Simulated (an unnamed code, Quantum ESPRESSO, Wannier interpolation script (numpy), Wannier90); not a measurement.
# Do two codes agree on the Hall response of InSb?, part 2 of 2

Aim: run one cell of InSb through two programs and see how far the Hall conductivities agree.

unnamed code, and Quantum ESPRESSO with Wannier90; PBE, plane waves, spinors with spin–orbit coupling; Wannier interpolation.

So far. Step 4 (Berry-phase sums): On the meshes from coarse to fine the spin Hall component z:xy at 300 K reads 635, 653 and 665 (hbar/e) S/cm. The last step changes it by about 2 %, in the same direction as the step before and not much less, so it is still drifting. Step 5 (The state with spin–orbit coupling, Quantum ESPRESSO): The run, held to time reversal, converged; its Fermi energy lies at 10.12 eV on this program's zero.

### Step 9. Interpolation on dense meshes

Level of this step: Wannier interpolation of PBE plane-wave DFT on spinors with spin-orbit coupling, PseudoDojo norm-conserving fully relativistic potentials; rigid bands, intrinsic parts (Wannier interpolation script (numpy)).

The same sums are made on Wannier90's model.

A script takes Wannier90's subspace and gauge as they are, with no iterations of its own, and reads the exact spin matrices. Pairs of states closer than 0.02 eV are damped in the spin and orbital sums (the key broadening serves the optics alone). Meshes are rounded to multiples of the Wannier mesh, and the results are averaged over the point group, which imposes its zeros and equalities. 

Input file berry.in:

```
seed = w
model = wannier90
reduce_mesh = true
fermi_energy = 10.11883
temperature = 300
threads = 2
electrons = 8
meshes = 30 30 30  65 65 65  95 95 95
outer_window = -1.24 21.05
frozen_window = -1.24 13.12
broadening = 0.1
plane = -0.0 -0.5 -0.5  0 1 0  0 0 1
plane_points = 61
node_window = 0.2
node_mesh = 14
```

Launch:

```console
python berry.py berry.in
```

Log:

```text
Wannier interpolation of Berry-phase quantities

 bands 26, functions 16, k-points 125 (5 5 5), neighbours 12
 states in the outer window: 16 to 24; frozen: 8 to 12
 subspace: Omega_I = 30.8104 A^2 [...]; least singular value of the projections 4.30e-01; [...]; share on the trial orbitals 0.9644
 total spread 45.5392 A^2
   n      centre (A)                     spread (A^2)
   1    2.9447    0.0000    0.8182     2.2322
   2    2.9447    0.0000    0.8182     2.2322
   3    2.9447    0.0000    0.8182     3.3638
   4    2.9447    0.0000    0.8182     3.3638
   5    2.9447    0.0000    0.9876     3.7400
   6    2.9447    0.0000    0.9876     3.7400
[...]
sums are averaged over 16 operations of the point group (8 with time reversal)
 Fermi level of the model for 8 electrons at 300 K: 10.1754 eV (+57 meV from the typed one)
 model ready after 4 s

 anomalous Hall conductivity at the Fermi level (S/cm)
   mesh            T = 0: yz          zx          xy    |  T: yz          zx          xy       seconds   points summed
   30   30   30          0.0         0.0         0.0  |         0.0         0.0         0.0       7.7     27000
   65   65   65          0.0         0.0         0.0  |         0.0         0.0         0.0       7.0     24500
   95   95   95          0.0         0.0         0.0  |         0.0         0.0         0.0      19.7     68750
 mesh 30 30 30: spin Hall z:xy x:yz y:zx     621.2     177.3     481.7; orbital   -1348.3    1185.4     -25.3; Nernst   0.000   0.000   0.000
 mesh 65 65 65: spin Hall z:xy x:yz y:zx     647.5     169.7     518.7; orbital   -1354.8    1218.7     -33.9; Nernst   0.000   0.000   0.000
 mesh 95 95 95: spin Hall z:xy x:yz y:zx     652.5     168.7     532.2; orbital   -1353.5    1220.7     -27.2; Nernst   0.000   0.000   0.000
 largest part removed by the averaging on the shifted mesh 30 30 30 (noise of model and mesh): ahc 1, shc 24, ohc 3

 at the Fermi level, T = 300 K: states below 8.000, density of states 0.834 /eV a cell
[...]
plasma energies xx yy zz (eV):    7.515    7.515    8.089
[...]
spin Hall conductivity ((hbar/e) S/cm); rows current, columns field
   x         0.0        0.0        0.0
             0.0        0.0      168.7
             0.0     -532.2        0.0
   y         0.0        0.0     -168.7
             0.0        0.0        0.0
           532.2        0.0        0.0
   z         0.0      652.5        0.0
          -652.5        0.0        0.0
             0.0        0.0        0.0
 orbital (atom-centred) Hall conductivity ((hbar/e) S/cm); rows current, columns field
   x         0.0        0.0        0.0
             0.0        0.0     1220.7
             0.0       27.2        0.0
   y         0.0        0.0    -1220.7
             0.0        0.0        0.0
           -27.2        0.0        0.0
   z         0.0    -1353.5        0.0
          1353.5        0.0        0.0
             0.0        0.0        0.0
 Berry curvature dipole D_ab:   0.0000   0.0608   0.0000   0.0608   0.0000   0.0000   0.0000   0.0000   0.0000

[...]
curvature map on 61 x 61 points: largest |Omega| x y z (A^2)      185.0      187.1      153.9

 touching points of neighbouring bands within 0.2 eV: 3 found (1 s; the search isn't exhaustive)
    k (fractional)              lower band  E-EF (eV)  Chern number
   0.3561   0.0248  -0.3561        9      -0.126 line or unresolved
   0.0169   0.3428  -0.0169        9       0.151 line or unresolved
   0.3443   0.0170  -0.0170        9       0.129 line or unresolved

 done after 40 s
```

Elapsed: 41 s, on 2 threads of Arm Neoverse V2, shared host; peak memory 0.17 GiB; 78 s of CPU time.

Counting electrons on the dense mesh moves the Fermi energy by +57 meV from the typed one; the mesh and smearing of the self-consistent run and the miss of the model all enter. All sums of the script use the moved value.

The model follows the run's bands within 1.5 eV of the Fermi energy to 39 meV r.m.s. and 102 meV at worst, inside the 50 and 400 meV that were set as limits.

On the meshes from coarse to fine the spin Hall component z:xy at 300 K reads 621, 648 and 652 (hbar/e) S/cm. The last step changes it by under 1 %, so at the Fermi energy the sum has settled for this model.

### Step 10. Side by side

Potentials: PAW in the unnamed code, norm-conserving in Quantum ESPRESSO. Cutoffs 420 and 925.2 eV, self-consistent meshes 7×7×7 and 7×7×7, smearing 0.05 and 0.05 eV.

```csv
quantity,unnamed code,Quantum ESPRESSO
spin Hall conductivity ((hbar/e) S/cm),665,652
"miss along the path near the Fermi energy, r.m.s. (eV)",0.03510,0.0388
```

The runs together, line z:xy. The spin Hall conductivity, z:xy by shift of the Fermi energy, zero at the neutral filling; values in (hbar/e) S/cm:

```csv
shift of the Fermi energy (eV),unnamed code,Quantum ESPRESSO
-1.50,797,826
-1.40,833,844
-1.35,856,877
-1.25,944,949
-1.20,984,955
-1.10,970,927
-1.00,936,879
-0.95,925,855
-0.85,854,794
-0.75,790,730
-0.70,775,705
-0.60,775,744
-0.55,775,746
-0.45,757,736
-0.35,720,709
-0.30,708,692
-0.20,690,678
-0.10,677,669
-0.05,674,662
0.00,665,652
0.05,660,651
0.10,661,648
0.20,633,625
0.30,619,595
0.35,570,552
0.45,474,437
0.55,325,291
0.60,252,226
0.70,161,139
0.75,129,113
0.85,85.9,67.8
0.95,83.1,81.1
1.00,85.4,88.9
1.10,99.9,114
1.20,113,158
1.25,144,211
1.35,259,349
1.40,324,408
1.50,393,464
```

### Step 11. Size in conductance quanta

The volume an atom is 28.38 Å³, and its cube root, d = 3.05 Å, serves as a length scale. One conductance quantum over that length gives (e²/h)/d = 3.874×10⁻⁵ S / 3.05×10⁻⁸ cm = 1270 S/cm. The computed 652 (ħ/e) × S/cm is 0.51 of that. For a sample with a resistivity of 50 μΩ cm (σ = 2×10⁴ S/cm, a value assumed for the example) the spin Hall angle, θ = (2e/ħ) σ_s/σ, would be 2 × 652/20000 = 6.5 %; authors who leave out the factor 2 quote half of that.

### Step 12. Summary of results

```json
{
 "spin Hall conductivity, the unnamed code": "665 (hbar/e) S/cm",
 "spin Hall conductivity, Quantum ESPRESSO": "652 (hbar/e) S/cm"
}
```

**Reading.** The spin Hall conductivities, 665 and 652, differ by 2.0 % of the larger. Over the scan the two curves (z:xy) lie furthest apart at a shift of 1.35 eV (259 against 349), which is 9.0 % of the larger curve's peak. Both models are summed by one script on like meshes, so this tests the states and the Wannier functions, not the sum. The spin operators differ too: projected for the unnamed code, exact for Quantum ESPRESSO. postw90, at 0 K, on coarse meshes and at the typed Fermi energy (-57 meV from the one used above), gives a spin Hall component z:xy of 589 on 25×25×25; sums at 0 K on such meshes scatter, so these are rough checks. The orbital Hall values in the logs, -1291 and -1354, use the same shells but different trial orbitals. Only the intrinsic part is computed; wherever there are carriers, scattering adds side-jump and skew parts of either sign. The cell comes from a database of computed structures and need not be a phase that has been made.

[Logs and program files are shortened in this print: banners, set-up blocks, solver, clock and traceback lines can be left out without a mark of their own.]

[Logs are printed without paths, hosts, clocks, repeated set-up lines and the standing remarks that a program may print on its own settings, such as how far it seeks lower states.]

[Hosts, paths, dates, database ids (printed as entryN), source tags and the programs' standing remarks are cut or masked in the printed files.]

[Where a cell is said to come from a database of computed structures, the database is the Materials Project.]

[Lattice constants of own cells that a recipe calls measured were typed without a cited source.]

[This study's Quantum ESPRESSO runs used version 7.5.]
